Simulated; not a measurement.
**Band extrema and thermoelectric coefficients of BaTiO3 (Barioperovskite)**

How do electrons and holes move in BaTiO3 (Barioperovskite)? Find the band edges, their curvature and the transport coefficients against doping.

Calculated with an electronic-structure code; DFT PBEsol, scalar-relativistic, plane waves, PAW; PAW set soft_1.

### Step 1. Starting point

It takes space group Amm2 (No. 38, orthorhombic). Conventional cell: a = 3.986 Å, b = 5.674 Å, c = 5.690 Å, α = 90.00°, β = 90.00°, γ = 90.00°. Nearest to Ba lie 12 O at 2.77 to 2.92 Å. Nearest to Ti lie 6 O at 1.93 to 2.09 Å. Nearest to O lie 2 Ti at 2.00 Å and 4 Ba at 2.77 to 2.92 Å. O has 2 Ti at 1.93 to 2.09 Å and 4 Ba at 2.81 to 2.84 Å nearest. Farther neighbours and most contacts between anions are not listed.

### Step 2. A first look on a coarse mesh

A cheap first run: it tells metal from semiconductor and sets the mesh and the occupations of what follows.

input.yaml

```yaml
crystal:
  lattice:
    - [3.9855, 0.0, 0.0]
    - [0.0, 2.8369, 2.84515]
    - [0.0, -2.8369, 2.84515]
  atoms:
    - { symbol: Ba, position: [0.0, 0.0, 0.0] }
    - { symbol: Ti, position: [0.5, 0.5124, 0.5124] }
    - { symbol: O, position: [0.0, 0.4874, 0.4874] }
    - { symbol: O, position: [0.5, 0.50524, 0.99184] }
    - { symbol: O, position: [0.5, 0.99184, 0.50524] }
kpoints:
  mp_grid: { grid: [4, 4, 4] }
hamiltonian:
  xc: pbesol
  pseudopotentials: { kind: paw, paw: { folder: soft_1 }, xc_functional: pbe }
scf:
  occupations: { method: gaussian, width: 0.1 }
output:
  forces: true
  stress: true
  eigenvalues: true
basis:
  ecutwfc: 600.0
```

Launch:

```bash
$ dft run input.yaml --threads 8 --pin off --max-ram 16384MiB --backend cpu --events-out ev --progress --plain --runs-dir out
```

Numbers of over 12 decimals in the logs are rounded to 6 here.

Log:

```text
Engine: dft, aarch64-unknown-linux-gnu
Pseudopotentials: kind: paw
Pseudopotential: Ba, paw, valence charge 10, recommended cutoff 420 eV (normal), soft_1/Ba.paw
Pseudopotential: Ti, paw, valence charge 12, recommended cutoff 420 eV (normal), soft_1/Ti.paw
Pseudopotential: O, paw, valence charge 6, recommended cutoff 420 eV (normal), soft_1/O.paw
Functional definition: PBEsol
  exchange = pbesol_x
  correlation = pbesol_c
Crystal: 5 atoms, lattice volume = 64.337 Å³
Basis set: ecut = 600 eV, 2107 PW (Γ), exchange–correlation on 64×72×72 points (8 copies of the dense FFT grid, shifted against one another)
Bands: 25, of which v1, the nominal top of the filled ones, is band 20 counted from 1 (19 counted from 0)
Symmetry: 4 space group operations
Space group: Amm2 (ITA 38), of the structure as read, at distance tolerance 4.0e-5 Å
k-points: 21 of 64 (time reversal used)
Non-local potential: Ba, projectors of the file, l = 0: 3, l = 1: 2, l = 2: 2, l = 3: 2
Non-local potential: Ti, projectors of the file, l = 0: 3, l = 1: 2, l = 2: 3, l = 3: 1
Non-local potential: O, projectors of the file, l = 0: 2, l = 1: 2, l = 2: 1
PAW form: soft (Blöchl's): semilocal exchange-correlation on the pseudo side does not see the compensation charge
PAW frozen core: Ba, regenerated for the run's functional, and the local potential with it (the file was generated under x = pbe(κ = 0.804, μ = 0.219515), c = pbe(β = 0.066725))
PAW frozen core: Ti, regenerated for the run's functional, and the local potential with it (the file was generated under x = pbe(κ = 0.804, μ = 0.219515), c = pbe(β = 0.066725))
PAW frozen core: O, regenerated for the run's functional, and the local potential with it (the file was generated under x = pbe(κ = 0.804, μ = 0.219515), c = pbe(β = 0.066725))
PAW one-centre angular grid: Ba, 194 points (default); XC on 64 Gauss nodes
PAW one-centre angular grid: Ti, 590 points (default); XC on 64 Gauss nodes
PAW one-centre angular grid: O, 110 points (default); XC on 64 Gauss nodes
Initial density: superposition of atomic densities (chi_scale 0.1, normalization cell, long waves kept (reshape's long-wave potential 0.00 eV rms))
Initial wavefunctions: pseudopotential atomic-orbital guess
Functional: x = pbesol(κ = 0.804, μ = 0.123457), c = pbesol(β = 0.046)
SCF iter   1: F=—  HF=-10028.090323 eV  |F-HF|=—  |Δ(HF+E_count)|=         —  Δρ=5.73e-2  dr2=2.18e0  ethr=3.10e-3  ⟨swp⟩=6.9  Hψ=2493  notcnv=0
preconditioner: auto → Resta (q_TF=auto, 2.521 Å⁻¹)  ε∞=5.9  [insulator: Δε(μ)=2.195 eV  Ē_g=11.497 eV  σ=0.100 eV  W_gap=1.00  n_scr=18 (ndim 8)  ℏωp=25.4 eV  f_vac=0.000  D(μ)=0.00/eV (n_scr^D=0)  ε∞_Penn≈5.9]
SCF iter   2: F=—  HF=-10027.715988 eV  |F-HF|=—  |Δ(HF+E_count)|=   3.74e-1  Δρ=2.60e-2  dr2=6.66e-1  ethr=3.10e-3  ⟨swp⟩=2.3  Hψ=954  notcnv=0  defer=21
SCF iter   3: F=—  HF=-10027.621107 eV  |F-HF|=—  |Δ(HF+E_count)|=   9.49e-2  Δρ=8.20e-3  dr2=7.02e-2  ethr=1.67e-3  ⟨swp⟩=2.2  Hψ=859  notcnv=0  defer=21
SCF iter   4: F=—  HF=-10027.607401 eV  |F-HF|=—  |Δ(HF+E_count)|=   1.37e-2  Δρ=1.84e-3  dr2=1.64e-3  ethr=1.76e-4  ⟨swp⟩=2.1  Hψ=913  notcnv=0  defer=21
SCF iter   5: F=—  HF=-10027.607896 eV  |F-HF|=—  |Δ(HF+E_count)|=   4.95e-4  Δρ=3.69e-4  dr2=7.90e-5  ethr=4.10e-6  ⟨swp⟩=3.0  Hψ=1089  notcnv=0  defer=21
SCF iter   6: F=—  HF=-10027.607926 eV  |F-HF|=—  |Δ(HF+E_count)|=   2.96e-5  Δρ=6.95e-5  dr2=2.64e-6  ethr=1.97e-7  ⟨swp⟩=2.0  Hψ=743  notcnv=0  defer=21
SCF iter   7: F=—  HF=-10027.607926 eV  |F-HF|=—  |Δ(HF+E_count)|=   7.38e-7  Δρ=1.60e-5  dr2=1.24e-7  ethr=6.60e-9  ⟨swp⟩=3.0  Hψ=969  notcnv=0  defer=21
SCF iter   8: F=-10027.607926 eV  HF=-10027.607926 eV  |F-HF|=6.08e-9  |Δ(HF+E_count)|=   1.97e-8  Δρ=4.98e-6  dr2=1.19e-8  ethr=2.50e-10  ⟨swp⟩=10.3  Hψ=2263  notcnv=0
SCF 1 converged in 8 iterations: F = -10027.607926 eV  dr2 = 1.19e-8
  greatest PAW one-centre occupation: 0.998 electrons in one spin orbital (limit 2), on the Ti atom at site 1 (counted from 0), in its partial waves of l = 0
SCF converged after 8 iterations
Free energy (F): -10027.607926 eV
Harris-Foulkes:  -10027.607926 eV  (|F-HF|=6.08e-9)
Internal energy: -10027.607926 eV  (E = F + TS)
E sigma→0 (E₀):  -10027.607926 eV
Fermi energy:    11.010399 eV
--- Per-component energies (eV) ---
  E_band       = -147.030339
  E_kinetic    = 942.964955
  E_local      = -2178.906994  (includes V_loc(G=0)·N_el)
  E_nonlocal   = 310.770727
  E_hartree    = 834.147826
  E_xc         = -526.850342
  E_vxc        = -549.304462  (∫ρ·V_xc dr)
  E_paw        = -6594.874412  (= ΣΔE_a)
  E_vpaw       = -340.850368  (= ΣTr[D̂ρ^β])
  E_aug_tail   = 0.000555  (compensation charges beyond the density's cutoff)
  E_ewald      = -2815.256928
  E_core_change = 0.396686  (= ΣΔE_core)
  E_smearing   = -0.000000  (= −TS)
  E_closure    = -0.000000  (closes the sum)
  Σ components = -10027.607926   (vs F -10027.607926, Δ=0.00e0)
--- Forces (eV/Å), atoms counted from 1 ---
  atom   1  Ba    -0.00000000     0.00000000     0.15890265
  atom   2  Ti    -0.00000000     0.00000000     0.29326502
  atom   3  O     -0.00000000     0.00000000     0.17211412
  atom   4  O     -0.00000000     0.03700825    -0.31214155
  atom   5  O     -0.00000000    -0.03700825    -0.31214155
  max |Σ_I F_I| component: 1.31e-6 eV/Å
--- Stress (GPa, compression-positive) ---
       -3.848272       0.000000       0.000000
        0.000000      -3.619254      -0.000000
        0.000000      -0.000000      -4.269664
  P = ⅓ Tr σ = -3.9124 GPa (-39.124 kbar)
--- Band table (eV; the first three rows and the last of 21) ---
  k-point 0: bands = [... 16 lower, 8.9539, 9.7646, 9.8729, 9.9182, 11.9415, 12.0048, 12.1668, 14.1832, ... 1 higher]
  k-point 1: bands = [... 16 lower, 8.6313, 8.8584, 9.5051, 9.6089, 12.1026, 12.8846, 12.9398, 14.2153, ... 1 higher]
  k-point 2: bands = [... 16 lower, 8.2345, 8.4031, 9.2934, 9.3735, 12.1687, 13.6530, 13.6808, 14.2120, ... 1 higher]
  k-point 20: bands = [... 16 lower, 7.7391, 10.0324, 10.0681, 10.0784, 14.2883, 14.3308, 14.3414, 16.7139, ... 1 higher]
```

Wall time 0.95 s (8 threads of Arm Neoverse V2, shared host); peak memory 0.44 GiB; 5.7 s of CPU time.

In the SCF lines HF is the Harris–Foulkes energy and dr2 the Hartree energy of the density residual, in eV; the loop may stop once dr2 is under the threshold and the program's other checks hold. Hψ counts applications of the Hamiltonian.

A gap read on the k-mesh alone can miss the band edges.

Numbers from this step:

* free energy: -10027.6079 eV
* pressure: -3.912 GPa
* energy per atom: -2005.5216 eV
* volume per atom: 12.87 Å³/atom
* VBM k: -0.5, -0.5, -0.5
* CBM k: 0, 0, 0
* gap on the ground-state mesh: 1.863 eV
* direct gap on the ground-state mesh: 2.023 eV

Force by atom:

```csv
atom,x (eV/Å),y (eV/Å),z (eV/Å),size
Ba1,0.000,0.000,0.159,0.159
Ti2,0.000,0.000,0.293,0.293
O3,0.000,0.000,0.172,0.172
O4,0.000,0.037,-0.312,0.314
O5,0.000,-0.037,-0.312,0.314
```

The cell starts stretched (-3.9 GPa), and the mesh shows a gap of 1.86 eV.

### Step 3. Relaxation

Band edges move by tens of meV for each per cent of volume, so cell and ions are relaxed before anything is read from the bands.

Edit input.yaml of step 2 so:

```diff
@@ -12,3 +12,3 @@
 kpoints:
-  mp_grid: { grid: [4, 4, 4] }
+  mp_grid: { grid: [6, 6, 6] }
 hamiltonian:
@@ -17,3 +17,3 @@
 scf:
-  occupations: { method: gaussian, width: 0.1 }
+  occupations: { method: gaussian, width: 0.02 }
 output:
@@ -24 +24,6 @@
   ecutwfc: 600.0
+relax:
+  adjacent_minimum: "off"
+  f_tol: 0.005
+  max_steps: 80
+  cell: { stress_tol: 0.05 }
```

Log:

```text
[...]
Crystal: 5 atoms, lattice volume = 64.337 Å³
Basis set: ecut = 600 eV, 2107 PW (Γ), exchange–correlation on 64×72×72 points (8 copies of the dense FFT grid, shifted against one another)
Bands: 25, of which v1, the nominal top of the filled ones, is band 20 counted from 1 (19 counted from 0)
Symmetry: 4 space group operations
[...]
k-points: 52 of 216 (time reversal used)
[...]
SCF iter   1: F=—  HF=-10028.098838 eV  |F-HF|=—  |Δ(HF+E_count)|=         —  Δρ=5.73e-2  dr2=2.18e0  ethr=3.10e-3  ⟨swp⟩=8.0  Hψ=6638  notcnv=0
[...]
SCF iter   8: F=-10027.618053 eV  HF=-10027.618053 eV  |F-HF|=5.36e-9  |Δ(HF+E_count)|=   2.47e-8  Δρ=4.61e-6  dr2=1.03e-8  ethr=2.50e-10  ⟨swp⟩=10.6  Hψ=5564  notcnv=0
SCF 1 converged in 8 iterations: F = -10027.618053 eV  dr2 = 1.03e-8
[...]
relax step   1: F+E_penalty+E_count = -10027.61805266 eV  Δ(F+E_penalty+E_count) = +0.000e0 eV  max|allowed force component| = 2.862e-1 eV/Å  Δτ_max = 0.0000 Å  P = -3.933 GPa  Ω = 64.337 Å³  (8 SCF iters, dr2 threshold 1.00e-7 eV, accepted)
Crystal: 5 atoms, lattice volume = 62.840 Å³
Basis set: ecut = 600 eV, 2103 PW (Γ), exchange–correlation on 64×72×72 points (8 copies of the dense FFT grid, shifted against one another)
[...]
iter 1 solved again at ethr=6.03e-5 eV; its pass at ethr=3.10e-3 eV (dr2=2.41e-2 eV) is discarded
[...]
SCF iter   6: F=-10027.639051 eV  HF=-10027.639051 eV  |F-HF|=4.80e-9  |Δ(HF+E_count)|=   2.29e-7  Δρ=8.34e-6  dr2=2.93e-8  ethr=7.95e-10  ⟨swp⟩=2.3  Hψ=4839  notcnv=0
SCF 2 converged in 6 iterations: F = -10027.639051 eV  dr2 = 2.93e-8
relax step   2: F+E_penalty+E_count = -10027.63905084 eV  Δ(F+E_penalty+E_count) = -2.100e-2 eV  max|allowed force component| = 3.834e-1 eV/Å  Δτ_max = 0.0667 Å  P = +0.244 GPa  Ω = 62.840 Å³  energy of the carried Pulay correction = +1.140e-4 eV  (6 SCF iters, dr2 threshold 5.00e-7 eV, accepted)
Crystal: 5 atoms, lattice volume = 62.687 Å³
[...]
SCF iter   6: F=-10027.649287 eV  HF=-10027.649287 eV  |F-HF|=3.64e-9  |Δ(HF+E_count)|=   8.55e-8  Δρ=4.81e-6  dr2=9.00e-9  ethr=3.16e-10  ⟨swp⟩=2.2  Hψ=4562  notcnv=0
SCF 3 converged in 6 iterations: F = -10027.649287 eV  dr2 = 9.00e-9
relax step   3: F+E_penalty+E_count = -10027.64928734 eV  Δ(F+E_penalty+E_count) = -1.024e-2 eV  max|allowed force component| = 1.435e-1 eV/Å  Δτ_max = 0.0485 Å  P = +0.474 GPa  Ω = 62.687 Å³  energy of the carried Pulay correction = +1.258e-4 eV  (6 SCF iters, dr2 threshold 5.00e-7 eV, accepted)
[...]
relax step   4: F+E_penalty+E_count = -10027.65161069 eV  Δ(F+E_penalty+E_count) = -2.323e-3 eV  max|allowed force component| = 1.536e-1 eV/Å  Δτ_max = 0.0065 Å  P = -0.028 GPa  Ω = 62.910 Å³  energy of the carried Pulay correction = +1.085e-4 eV  (6 SCF iters, dr2 threshold 5.00e-7 eV, accepted)
[...]
relax step   5: F+E_penalty+E_count = -10027.65467093 eV  Δ(F+E_penalty+E_count) = -3.060e-3 eV  max|allowed force component| = 1.270e-1 eV/Å  Δτ_max = 0.0126 Å  P = +0.143 GPa  Ω = 62.989 Å³  energy of the carried Pulay correction = +1.025e-4 eV  (6 SCF iters, dr2 threshold 5.00e-7 eV, accepted)
[...]
relax step   6: F+E_penalty+E_count = -10027.64939930 eV  Δ(F+E_penalty+E_count) = +5.272e-3 eV  max|allowed force component| = 4.055e-1 eV/Å  Δτ_max = 0.0616 Å  P = +0.917 GPa  Ω = 63.713 Å³  energy of the carried Pulay correction = +4.716e-5 eV  (6 SCF iters, dr2 threshold 5.00e-7 eV, rejected (line search))
[...]
relax step   7: F+E_penalty+E_count = -10027.65833134 eV  Δ(F+E_penalty+E_count) = -3.660e-3 eV  max|allowed force component| = 1.188e-2 eV/Å  Δτ_max = 0.0271 Å  P = +0.063 GPa  Ω = 63.405 Å³  energy of the carried Pulay correction = +7.066e-5 eV  (9 SCF iters, accepted)
[...]
relax step   8: F+E_penalty+E_count = -10027.65837419 eV  Δ(F+E_penalty+E_count) = -4.286e-5 eV  max|allowed force component| = 6.761e-3 eV/Å  Δτ_max = 0.0018 Å  P = -0.056 GPa  Ω = 63.459 Å³  energy of the carried Pulay correction = +6.651e-5 eV  (6 SCF iters, dr2 threshold 1.11e-7 eV, accepted)
[...]
relax step   9: F+E_penalty+E_count = -10027.65839390 eV  Δ(F+E_penalty+E_count) = -1.970e-5 eV  max|allowed force component| = 1.239e-3 eV/Å  Δτ_max = 0.0005 Å  P = +0.004 GPa  Ω = 63.432 Å³  energy of the carried Pulay correction = +6.857e-5 eV  (6 SCF iters, dr2 threshold 2.72e-8 eV, accepted)
[...]
SCF iter   8: F=-10027.658326 eV  HF=-10027.658326 eV  |F-HF|=1.82e-12  |Δ(HF+E_count)|=  3.64e-12  Δρ=1.42e-9  dr2=3.42e-16  ethr=1.00e-12  ⟨swp⟩=1.0  Hψ=2808  notcnv=0
SCF 10 converged in 8 iterations: F = -10027.658326 eV  dr2 = 3.42e-16
relax step  10: F+E_penalty+E_count = -10027.65832636 eV  Δ(F+E_penalty+E_count) = +6.753e-5 eV  max|allowed force component| = 1.238e-3 eV/Å  Δτ_max = 0.0000 Å  P = +0.004 GPa  Ω = 63.432 Å³  stress off target by 1.59e-2 GPa  SCF on the basis re-selected at this cell (its energy is not comparable with the rows above)  (8 SCF iters)
basis re-selected at this cell: Δ(F+E_penalty+E_count) = +6.753e-5 eV, ΔP = -0.000 GPa vs the last step (what re-selecting the basis moved, of the pressure what is left beyond the Pulay correction that the steps carried, after the strain that the cell walked since its last selection, with what the two solves' SCF thresholds leave and, on support functions, any second-order correction that the steps lacked; it is no m [...]
SCF converged after 8 iterations
Free energy (F): -10027.658326 eV
[...]
Internal energy: -10027.658326 eV  (E = F + TS)
E sigma→0 (E₀):  -10027.658326 eV
Fermi energy:    11.350736 eV
[...]
--- Forces (eV/Å), atoms counted from 1 ---
  atom   1  Ba     0.00000000     0.00000000    -0.00123808
  atom   2  Ti     0.00000000     0.00000000     0.00070471
  atom   3  O      0.00000000     0.00000000     0.00109752
  atom   4  O     -0.00000000     0.00034504    -0.00028201
  atom   5  O      0.00000000    -0.00034504    -0.00028201
  max |Σ_I F_I| component: 1.30e-7 eV/Å
--- Stress (GPa, compression-positive) ---
        0.015881       0.000000       0.000000
        0.000000       0.003430      -0.000000
        0.000000      -0.000000      -0.007106
  P = ⅓ Tr σ = 0.0041 GPa (0.041 kbar)
--- Band table (eV; the first three rows and the last of 52) ---
  k-point 0: bands = [... 16 lower, 9.0957, 9.8708, 9.8798, 9.9715, 12.4259, 12.6220, 12.6875, 14.7573, ... 1 higher]
  k-point 1: bands = [... 16 lower, 8.9124, 9.4358, 9.7357, 9.8612, 12.5332, 12.9743, 12.9965, 14.7648, ... 1 higher]
  k-point 2: bands = [... 16 lower, 8.5520, 8.7607, 9.5059, 9.6434, 12.6034, 13.7196, 13.7232, 14.7567, ... 1 higher]
  k-point 51: bands = [... 16 lower, 7.9499, 10.1327, 10.2588, 10.2756, 14.6768, 14.7093, 14.7981, 16.8871, ... 1 higher]
--- Relaxed structure (9 steps of the walk, 8 accepted, 1 SCFs on fresh bases) ---
  F+E_penalty+E_count = -10027.65832636 eV   max|allowed force component| = 1.238e-3 eV/Å   (the final SCF, on the basis selected at the relaxed cell)
  cell:  # Å, volume = 63.4322 Å³
    - [3.949570, 2.645621331095032e-18, 0]
    - [1.883167269899252e-18, 2.828551, 2.839003]
    - [-1.883167269899266e-18, -2.828551, 2.839003]
  atoms:
    - { symbol: Ba, position: [0, 0.00710107, 0.00710107] }
    - { symbol: Ti, position: [0.500000, 0.519876, 0.519876] }
    - { symbol: O, position: [0, 0.491364, 0.491364] }
    - { symbol: O, position: [0.500000, 0.493712, 0.984827] }
    - { symbol: O, position: [0.500000, 0.984827, 0.493712] }
```

Wall time 18 s (8 threads); peak memory 0.57 GiB; 2.2 min of CPU time.

The steps of the relaxation:

```csv
step,energy less that of the first step (eV),largest force component (eV/Å),pressure (GPa),volume (Å³)
1,0.0000,0.2863,-3.93,64.34
2,-0.0210,0.3834,0.24,62.84
3,-0.0312,0.1435,0.47,62.69
4,-0.0336,0.1536,-0.03,62.91
5,-0.0366,0.1270,0.14,62.99
6,-0.0313,0.4055,0.92,63.71
7,-0.0403,0.0119,0.06,63.40
8,-0.0403,0.0068,-0.06,63.46
9,-0.0403,0.0012,0.00,63.43
10*,-0.0403,0.0012,0.00,63.43
```

Relaxation steps marked * repeat the geometry before them on a plane-wave basis chosen anew for their cell, so energy and pressure can jump there. Relaxation step 6 was tried and not accepted.

Forces are held to the 4 operations that the run works with; a distortion that breaks them can't arise in this run.

```csv
"conventional cell, symmetrised",before,after,change
a (Å),3.986,3.950,-0.9 %
b (Å),5.674,5.657,-0.3 %
c (Å),5.690,5.678,-0.2 %
volume (Å³/atom),12.87,12.69,-1.4 %
```

The atoms that moved most (Å, as changes of fractional coordinates times the final cell):

```csv
atom,dx,dy,dz,length
O4,0.000,-0.013,-0.053,0.054
O5,0.000,0.013,-0.053,0.054
Ti2,0.000,0.000,0.042,0.042
Ba1,0.000,0.000,0.040,0.040
O3,0.000,0.000,0.023,0.023
```

Numbers from this step:

| Property | Result |
| --- | --- |
| free energy | -10027.6583 eV |
| pressure | 0.004068 GPa |
| energy per atom | -2005.5317 eV |
| volume per atom | 12.69 Å³/atom |
| gap on the ground-state mesh | 2.150 eV |
| direct gap on the ground-state mesh | 2.454 eV |

The relaxation ends with a largest force component of 0.0012 eV/Å and a pressure of 0.00 GPa.

### Step 4. Tight relaxation

The runs that follow take small differences, which need a base closer to rest than an ordinary relaxation gives.

input.yaml, the sections that differ from step 3:

```yaml
crystal:
  lattice:
    - [3.9495703326, 0.0, 0.0]
    - [0.0, 2.8285508018, 2.8390031969]
    - [0.0, -2.8285508018, 2.8390031969]
  atoms:
    - { symbol: Ba, position: [0.0, 0.0071010737, 0.0071010737] }
    - { symbol: Ti, position: [0.5, 0.5198756837, 0.5198756837] }
    - { symbol: O, position: [0.0, 0.4913636266, 0.4913636266] }
    - { symbol: O, position: [0.5, 0.4937124689, 0.9848271471] }
    - { symbol: O, position: [0.5, 0.9848271471, 0.4937124689] }
scf:
  occupations: { method: fixed }
relax:
  adjacent_minimum: "off"
  f_tol: 0.001
  max_steps: 60
  cell: { stress_tol: 0.01 }
# kpoints, hamiltonian, output, basis: as in step 3
```

Log:

```text
[...]
Crystal: 5 atoms, lattice volume = 63.432 Å³
Basis set: ecut = 600 eV, 2107 PW (Γ), exchange–correlation on 64×72×72 points (8 copies of the dense FFT grid, shifted against one another)
Bands: 25, of which v1, the nominal top of the filled ones, is band 20 counted from 1 (19 counted from 0)
Symmetry: 4 space group operations
[...]
k-points: 52 of 216 (time reversal used)
[...]
cell:  # Å, volume = 63.4341 Å³
    - [3.949760, 0.0, 0.0]
    - [0.0, 2.828610, 2.838890]
    - [0.0, -2.828610, 2.838890]
  atoms:
    - { symbol: Ba, position: [0.0, 0.0070645, 0.0070645] }
    - { symbol: Ti, position: [0.5, 0.519878, 0.519878] }
    - { symbol: O, position: [0.0, 0.491397, 0.491397] }
    - { symbol: O, position: [0.5, 0.493716, 0.984825] }
    - { symbol: O, position: [0.5, 0.984825, 0.493716] }
[key lines of the parts left out:]
SCF converged after 8 iterations
Free energy (F): -10027.658327 eV
Fermi energy:    10.275267 eV
P = ⅓ Tr σ = -0.0008 GPa (-0.008 kbar)
```

The job ended after 7.5 s (8 threads; peak memory 0.56 GiB; 56 s of CPU time).

Little changed from the start: no atom moved by 0.005 Å and no cell edge by 0.1 %.

This step gave:

```yaml
pressure: -8.23e-4 GPa
```

(Continued in part 2 of 3.)

[Launcher and loader lines and one remark on files are left out of these logs.]

[Logs are printed without paths, hosts, clocks, repeated set-up lines and the standing remarks that a program may print on its own settings, such as how far it seeks lower states.]

[Hosts, paths, dates, database ids (printed as entryN), source tags and the programs' standing remarks are cut or masked in the printed files.]
